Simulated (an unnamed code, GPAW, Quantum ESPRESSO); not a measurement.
# Simulated XPS, UPS and emission spectra of CsBr, part 4 of 6

Wanted: projected DOS of CsBr, weighted into photoemission and X-ray emission spectra, at several levels of theory.

unnamed code, Quantum ESPRESSO 7.5 and GPAW 26.7.0; DFT, PBE, plane-wave PAW, default files, scalar-relativistic (the session's first sound run).

So far. Step 2 (The base run): At this level the gap is 4.53 eV on the path. Step 4 (The same cell in Quantum ESPRESSO): At this level the gap is 4.53 eV on the k-mesh of the self-consistent run, which can miss the band edges.

The database entry behind the starting cell differs from later determinations by our own check (0.1 to 0.3 % short, probably kX units), so it need not match the best structure at ambient conditions.

### Step 6. Projected DOS and spectra

Level of this step: DFT, PBE, plane waves, ultrasoft GBRV pseudopotentials, scalar-relativistic (Quantum ESPRESSO).

projwfc.x splits the states by atom and shell, which the spectra need, since each shell has its own cross section.

projwfc.in

```
&projwfc
  prefix = 'pes'
  outdir = './tmp'
  filpdos = 'pes'
  ngauss = 0
  degauss = 0.00735
  DeltaE = 0.05
  Emin = -32.46
  Emax = 15.54
/
```

The run is started by

```sh
$ OMP_NUM_THREADS=1 mpirun -n 4 projwfc.x -nk 4 -in projwfc.in > projwfc.out
```

What it wrote:

```text
[banner, memory and clock lines left out]
Program PROJWFC v.7.5 starts

          URL

     ./tmp/pes.save/

     IMPORTANT: XC functional enforced from input :
     Exchange-correlation= PBE
                           (   1   4   3   4   0   0   0)
     Any further DFT definition will be discarded
     Please, verify this is what you really want

     G-vector sticks info

     Gaussian broadening (read from input): ngauss,degauss=   0    0.007350

     Calling projwave ....

  Problem Sizes
  natomwfc =           17
  nbnd     =           16
  nkstot   =           56
  npwx     =         2301
  nkb      =           36

     Atomic states used for projection
     (read from pseudopotential files):

     state #   1: atom   1 (Cs ), wfc  1 (l=0 m= 1)
     state #   2: atom   1 (Cs ), wfc  2 (l=1 m= 1)
     state #   3: atom   1 (Cs ), wfc  2 (l=1 m= 2)
     state #   4: atom   1 (Cs ), wfc  2 (l=1 m= 3)
     state #   5: atom   1 (Cs ), wfc  3 (l=2 m= 1)
     state #   6: atom   1 (Cs ), wfc  3 (l=2 m= 2)
     state #   7: atom   1 (Cs ), wfc  3 (l=2 m= 3)
     state #   8: atom   1 (Cs ), wfc  3 (l=2 m= 4)
     state #   9: atom   1 (Cs ), wfc  3 (l=2 m= 5)
     state #  10: atom   1 (Cs ), wfc  4 (l=0 m= 1)
     state #  11: atom   1 (Cs ), wfc  5 (l=1 m= 1)
     state #  12: atom   1 (Cs ), wfc  5 (l=1 m= 2)
     state #  13: atom   1 (Cs ), wfc  5 (l=1 m= 3)
     state #  14: atom   2 (Br ), wfc  1 (l=0 m= 1)
     state #  15: atom   2 (Br ), wfc  2 (l=1 m= 1)
     state #  16: atom   2 (Br ), wfc  2 (l=1 m= 2)
     state #  17: atom   2 (Br ), wfc  2 (l=1 m= 3)

 k =   0.0000000000  0.0000000000  0.0000000000
==== e(   1) =   -16.65230 eV ====
     psi = 0.933*[#   1]+0.067*[#  10]
    |psi|^2 = 1.000
==== e(   2) =    -9.25519 eV ====
     psi = 0.797*[#  14]+0.188*[#  10]+0.014*[#   1]
    |psi|^2 = 1.000
==== e(   3) =    -3.24557 eV ====
     psi = 0.312*[#   2]+0.312*[#   3]+0.312*[#   4]+0.016*[#  11]+0.016*[#  12]
          +0.016*[#  13]+0.006*[#  15]+0.006*[#  16]+0.006*[#  17]
    |psi|^2 = 1.000
==== e(   4) =    -3.24557 eV ====
     psi = 0.312*[#   2]+0.312*[#   3]+0.312*[#   4]+0.016*[#  11]+0.016*[#  12]
          +0.016*[#  13]+0.006*[#  15]+0.006*[#  16]+0.006*[#  17]
    |psi|^2 = 1.000
==== e(   5) =    -3.24557 eV ====
     psi = 0.312*[#   2]+0.312*[#   3]+0.312*[#   4]+0.016*[#  11]+0.016*[#  12]
          +0.016*[#  13]+0.006*[#  15]+0.006*[#  16]+0.006*[#  17]
    |psi|^2 = 1.000
==== e(   6) =     3.11012 eV ====
     psi = 0.318*[#  15]+0.318*[#  16]+0.318*[#  17]+0.009*[#   2]+0.009*[#   3]
          +0.009*[#   4]+0.005*[#  11]+0.005*[#  12]+0.005*[#  13]
    |psi|^2 = 0.997
==== e(   7) =     3.11012 eV ====
     psi = 0.318*[#  15]+0.318*[#  16]+0.318*[#  17]+0.009*[#   2]+0.009*[#   3]
          +0.009*[#   4]+0.005*[#  11]+0.005*[#  12]+0.005*[#  13]
    |psi|^2 = 0.997
==== e(   8) =     3.11012 eV ====
     psi = 0.318*[#  15]+0.318*[#  16]+0.318*[#  17]+0.009*[#   2]+0.009*[#   3]
          +0.009*[#   4]+0.005*[#  11]+0.005*[#  12]+0.005*[#  13]
    |psi|^2 = 0.997
==== e(   9) =     7.63955 eV ====
     psi = 0.741*[#  10]+0.202*[#  14]+0.053*[#   1]
    |psi|^2 = 0.995
==== e(  10) =     8.04096 eV ====
     psi = 0.486*[#   5]+0.486*[#   8]
    |psi|^2 = 0.972
==== e(  11) =     8.04096 eV ====
     psi = 0.486*[#   5]+0.486*[#   8]
    |psi|^2 = 0.972
==== e(  12) =    12.25753 eV ====
     psi = 0.293*[#   6]+0.293*[#   7]+0.293*[#   9]
    |psi|^2 = 0.880
==== e(  13) =    12.25753 eV ====
     psi = 0.293*[#   6]+0.293*[#   7]+0.293*[#   9]
    |psi|^2 = 0.880
==== e(  14) =    12.25753 eV ====
     psi = 0.293*[#   6]+0.293*[#   7]+0.293*[#   9]
    |psi|^2 = 0.880
==== e(  15) =    15.23421 eV ====
     psi = 0.006*[#   5]+0.006*[#   8]
    |psi|^2 = 0.012
==== e(  16) =    15.23421 eV ====
     psi = 0.006*[#   5]+0.006*[#   8]
    |psi|^2 = 0.012

 k =   0.0000000000  0.0000000000  0.1000000000
[...]
psi = 0.921*[#   1]+0.049*[#  10]+0.009*[#  11]+0.009*[#  12]+0.009*[#  13]

[...]
psi = 0.797*[#  14]+0.172*[#  10]+0.014*[#   1]+0.005*[#  11]+0.005*[#  12]
          +0.005*[#  13]
[...]
psi = 0.311*[#   2]+0.311*[#   3]+0.311*[#   4]+0.009*[#  11]+0.009*[#  12]
          +0.009*[#  13]+0.007*[#   5]+0.007*[#   8]+0.006*[#  10]+0.005*[#  15]
          +0.005*[#  16]+0.005*[#  17]+0.003*[#  14]
[...]
psi = 0.312*[#   2]+0.312*[#   3]+0.312*[#   4]+0.016*[#  11]+0.016*[#  12]
          +0.016*[#  13]+0.005*[#  15]+0.005*[#  16]+0.005*[#  17]
[...]
psi = 0.312*[#   2]+0.312*[#   3]+0.312*[#   4]+0.016*[#  11]+0.016*[#  12]
          +0.016*[#  13]+0.005*[#  15]+0.005*[#  16]+0.005*[#  17]
[...]
psi = 0.306*[#  15]+0.306*[#  16]+0.306*[#  17]+0.014*[#  10]+0.013*[#   5]
          +0.013*[#   8]+0.007*[#   2]+0.007*[#   3]+0.007*[#   4]+0.005*[#  14]
          +0.004*[#   1]+0.003*[#  11]+0.003*[#  12]+0.003*[#  13]
[...]
psi = 0.318*[#  15]+0.318*[#  16]+0.318*[#  17]+0.008*[#   2]+0.008*[#   3]
          +0.008*[#   4]+0.005*[#  11]+0.005*[#  12]+0.005*[#  13]+0.001*[#   6]
          +0.001*[#   7]+0.001*[#   9]
[...]
psi = 0.318*[#  15]+0.318*[#  16]+0.318*[#  17]+0.008*[#   2]+0.008*[#   3]
          +0.008*[#   4]+0.005*[#  11]+0.005*[#  12]+0.005*[#  13]+0.001*[#   6]
          +0.001*[#   7]+0.001*[#   9]
[...]
psi = 0.679*[#  10]+0.194*[#  14]+0.050*[#   1]+0.014*[#  11]+0.014*[#  12]
          +0.014*[#  13]+0.008*[#  15]+0.008*[#  16]+0.008*[#  17]+0.002*[#   2]
          +0.002*[#   3]+0.002*[#   4]
[...]
psi = 0.486*[#   5]+0.486*[#   8]
[...]
psi = 0.449*[#   5]+0.449*[#   8]+0.008*[#  15]+0.008*[#  16]+0.008*[#  17]
          +0.005*[#  11]+0.005*[#  12]+0.005*[#  13]+0.002*[#   2]+0.002*[#   3]
          +0.002*[#   4]+0.001*[#  10]
[...]
+0.001*[#  17]
[...]
+0.001*[#  17]
[...]
psi = 0.292*[#   6]+0.292*[#   7]+0.292*[#   9]
[...]
psi = 0.003*[#   5]+0.003*[#   8]
[...]
+0.002*[#  10]
[...]
k =   0.0000000000  0.0000000000  0.2000000000
[...]
+0.010*[#   5]+0.010*[#   8]
[...]
+0.012*[#   1]+0.001*[#   2]+0.001*[#   3]+0.001*[#   4]+0.001*[#   5]
          +0.001*[#   8]
[...]
+0.013*[#  10]+0.011*[#  14]+0.004*[#  15]+0.004*[#  16]+0.004*[#  17]

[...]
psi = 0.850*[#   1]+0.074*[#   5]+0.074*[#   8]+0.001*[#  10]
[...]
+0.002*[#   3]+0.002*[#   4]
[...]
+0.011*[#  12]+0.011*[#  13]
[...]
+0.020*[#  13]
[...]
+0.020*[#  13]
[...]
+0.015*[#   9]
[...]
psi = 0.486*[#   5]+0.486*[#   8]
[...]
psi = 0.321*[#   6]+0.321*[#   7]+0.321*[#   9]
[...]
k =   0.0000000000  0.1000000000  0.1000000000
[...]
+0.003*[#  17]+0.003*[#   5]+0.003*[#   8]
[...]
+0.002*[#  11]+0.002*[#  12]+0.002*[#  13]
[...]
psi = 0.274*[#   6]+0.274*[#   7]+0.274*[#   9]
[...]
k =   0.0000000000  0.1000000000  0.2000000000
[...]
+0.003*[#  11]+0.003*[#  12]+0.003*[#  13]
[...]
+0.001*[#   2]+0.001*[#   3]+0.001*[#   4]
[...]
k =   0.0000000000  0.1000000000  0.3000000000
[...]
+0.002*[#  11]+0.002*[#  12]+0.002*[#  13]
[...]
k =   0.0000000000  0.1000000000  0.4000000000
[...]
+0.002*[#  15]+0.002*[#  16]+0.002*[#  17]
[...]
+0.002*[#   6]+0.002*[#   7]+0.002*[#   9]
[...]
k =   0.0000000000  0.1000000000 -0.5000000000
[...]
+0.002*[#  11]+0.002*[#  12]+0.002*[#  13]
[...]
+0.002*[#  15]+0.002*[#  16]+0.002*[#  17]
[...]
+0.003*[#   2]+0.003*[#   3]+0.003*[#   4]
[...]
+0.001*[#   2]+0.001*[#   3]+0.001*[#   4]
[...]
k =   0.0000000000  0.2000000000  0.2000000000
[...]
psi = 0.259*[#   6]+0.259*[#   7]+0.259*[#   9]
[...]
k =   0.0000000000  0.2000000000  0.3000000000
[...]
+0.001*[#  11]+0.001*[#  12]+0.001*[#  13]
[...]
k =   0.0000000000  0.2000000000  0.4000000000
[...]
k =   0.0000000000  0.2000000000 -0.5000000000
[...]
k =   0.0000000000  0.3000000000  0.3000000000
[...]
psi = 0.268*[#   6]+0.268*[#   7]+0.268*[#   9]
[...]
psi = 0.286*[#   6]+0.286*[#   7]+0.286*[#   9]
[...]
psi = 0.002*[#  14]+0.002*[#   6]+0.002*[#   7]+0.002*[#   9]
[...]
psi = 0.818*[#   1]+0.065*[#   5]+0.065*[#   8]+0.051*[#  10]
[...]
psi = 0.771*[#  14]+0.076*[#   6]+0.076*[#   7]+0.076*[#   9]
[...]
psi = 0.332*[#  15]+0.332*[#  16]+0.332*[#  17]
[...]
psi = 0.408*[#   5]+0.408*[#   8]+0.090*[#   1]+0.060*[#  10]
[...]
psi = 0.234*[#   6]+0.234*[#   7]+0.234*[#   9]+0.208*[#  14]
[...]
psi = 0.294*[#   6]+0.294*[#   7]+0.294*[#   9]
[...]
psi = 0.294*[#   6]+0.294*[#   7]+0.294*[#   9]
[...]
psi = 0.473*[#   5]+0.473*[#   8]
[...]
psi = 0.714*[#  10]+0.074*[#   1]+0.012*[#   5]+0.012*[#   8]
[...]
k =   0.1000000000  0.1000000000  0.3000000000
[...]
k =   0.1000000000  0.1000000000  0.4000000000
[...]
k =   0.1000000000  0.1000000000 -0.5000000000
[...]
k =   0.1000000000  0.2000000000  0.2000000000
[...]
+0.008*[#   9]+0.007*[#   5]+0.007*[#   8]+0.006*[#   2]+0.006*[# 
[... cut ...]
[...]
k =   0.1000000000  0.3000000000 -0.5000000000
[...]
+0.004*[#   3]+0.004*[#   4]+0.002*[#  14]
[...]
+0.003*[#   4]
[...]
+0.004*[#  11]+0.004*[#  12]+0.004*[#  13]
[...]
+0.002*[#   1]
[...]
+0.002*[#   2]+0.002*[#   3]+0.002*[#   4]
[...]
k =   0.1000000000  0.4000000000  0.4000000000
[...]
+0.012*[#  12]+0.012*[#  13]+0.001*[#  10]
[...]
+0.004*[#   9]+0.003*[#  11]+0.003*[#  12]+0.003*[#  13]
[...]
+0.017*[#  13]+0.004*[#   5]+0.004*[#   8]+0.002*[#  10]
[...]
+0.004*[#   8]
[...]
+0.008*[#   8]+0.008*[#   6]+0.008*[#   7]+0.008*[#   9]
[...]
+0.001*[#  11]+0.001*[#  12]+0.001*[#  13]+0.001*[#  10]
[...]
+0.001*[#  13]
[...]
+0.004*[#  13]
[...]
+0.009*[#   9]+0.006*[#   2]+0.006*[#   3]+0.006*[#   4]
[...]
+0.002*[#   9]
[...]
k =   0.1000000000  0.4000000000 -0.5000000000
[...]
+0.004*[#   6]+0.004*[#   7]+0.004*[#   9]
[...]
+0.017*[#  13]+0.004*[#   5]+0.004*[#   8]+0.001*[#  10]
[...]
+0.002*[#   1]
[...]
+0.001*[#  11]+0.001*[#  12]+0.001*[#  13]
[...]
+0.003*[#   6]+0.003*[#   7]+0.003*[#   9]
[...]
+0.009*[#  17]+0.008*[#  11]+0.008*[#  12]+0.008*[#  13]
[...]
+0.001*[#   1]
[...]
+0.002*[#   2]+0.002*[#   3]+0.002*[#   4]
[...]
k =   0.1000000000 -0.5000000000 -0.5000000000
[...]
psi = 0.784*[#  14]+0.072*[#   6]+0.072*[#   7]+0.072*[#   9]
[...]
+0.013*[#  17]+0.005*[#  11]+0.005*[#  12]+0.005*[#  13]+0.004*[#   6]
[...]
+0.013*[#  17]+0.005*[#  11]+0.005*[#  12]+0.005*[#  13]+0.004*[#   6]
[...]
+0.017*[#  13]+0.003*[#   5]+0.003*[#   8]+0.001*[#  10]
[...]
+0.026*[#  13]+0.019*[#   2]+0.019*[#   3]+0.019*[#   4]+0.009*[#   6]
          +0.009*[#   7]+0.009*[#   9]
    |psi|^2 = 0.999
==== e(   7) =     2.47886 eV ====
     psi = 0.278*[#  15]+0.278*[#  16]+0.278*[#  17]+0.026*[#  11]+0.026*[#  12]
          +0.026*[#  13]+0.019*[#   2]+0.019*[#   3]+0.019*[#   4]+0.009*[#   6]
          +0.009*[#   7]+0.009*[#   9]
    |psi|^2 = 0.999
==== e(   8) =     2.96228 eV ====
     psi = 0.321*[#  15]+0.321*[#  16]+0.321*[#  17]+0.009*[#   6]+0.009*[#   7]
          +0.009*[#   9]+0.005*[#  14]
    |psi|^2 = 0.995
==== e(   9) =     8.63862 eV ====
     psi = 0.410*[#   5]+0.410*[#   8]+0.070*[#   1]+0.068*[#  10]+0.003*[#   2]
          +0.003*[#   3]+0.003*[#   4]
    |psi|^2 = 0.966
==== e(  10) =     8.89260 eV ====
     psi = 0.230*[#   6]+0.230*[#   7]+0.230*[#   9]+0.191*[#  14]+0.011*[#  15]
          +0.011*[#  16]+0.011*[#  17]
    |psi|^2 = 0.916
==== e(  11) =    10.41189 eV ====
     psi = 0.275*[#   6]+0.275*[#   7]+0.275*[#   9]+0.009*[#  11]+0.009*[#  12]
          +0.009*[#  13]+0.006*[#  15]+0.006*[#  16]+0.006*[#  17]+0.001*[#   2]
          +0.001*[#   3]+0.001*[#   4]
    |psi|^2 = 0.874
==== e(  12) =    10.41189 eV ====
     psi = 0.275*[#   6]+0.275*[#   7]+0.275*[#   9]+0.009*[#  11]+0.009*[#  12]
          +0.009*[#  13]+0.006*[#  15]+0.006*[#  16]+0.006*[#  17]+0.001*[#   2]
          +0.001*[#   3]+0.001*[#   4]
    |psi|^2 = 0.874
==== e(  13) =    14.03802 eV ====
     psi = 0.232*[#  11]+0.232*[#  12]+0.232*[#  13]+0.030*[#  15]+0.030*[#  16]
          +0.030*[#  17]+0.011*[#   6]+0.011*[#   7]+0.011*[#   9]+0.002*[#   2]
          +0.002*[#   3]+0.002*[#   4]
    |psi|^2 = 0.823
==== e(  14) =    14.03802 eV ====
     psi = 0.232*[#  11]+0.232*[#  12]+0.232*[#  13]+0.030*[#  15]+0.030*[#  16]
          +0.030*[#  17]+0.011*[#   6]+0.011*[#   7]+0.011*[#   9]+0.002*[#   2]
          +0.002*[#   3]+0.00
```

Numbers from this step:

```yaml
gap_from_the_dos_mesh: 4.529 eV
share_of_occupied_states_in_no_projected_shell: 9.00e-4 of the occupied states in the window
```

(Continued in part 5 of 6.)

[Logs are printed without paths, hosts, clocks, repeated set-up lines and the standing remarks that a program may print on its own settings, such as how far it seeks lower states.]

[Hosts, paths, dates, database ids (printed as entryN), source tags and the programs' standing remarks are cut or masked in the printed files.]

[Maps of the electrostatic potential energy from the unnamed code leave out the sawtooth potential of an applied field or a dipole correction, so their vacuum need not be flat; work functions include it.]

[Peak lists hold at most the 14 tallest peaks of each spectrum; further lines can be left out.]
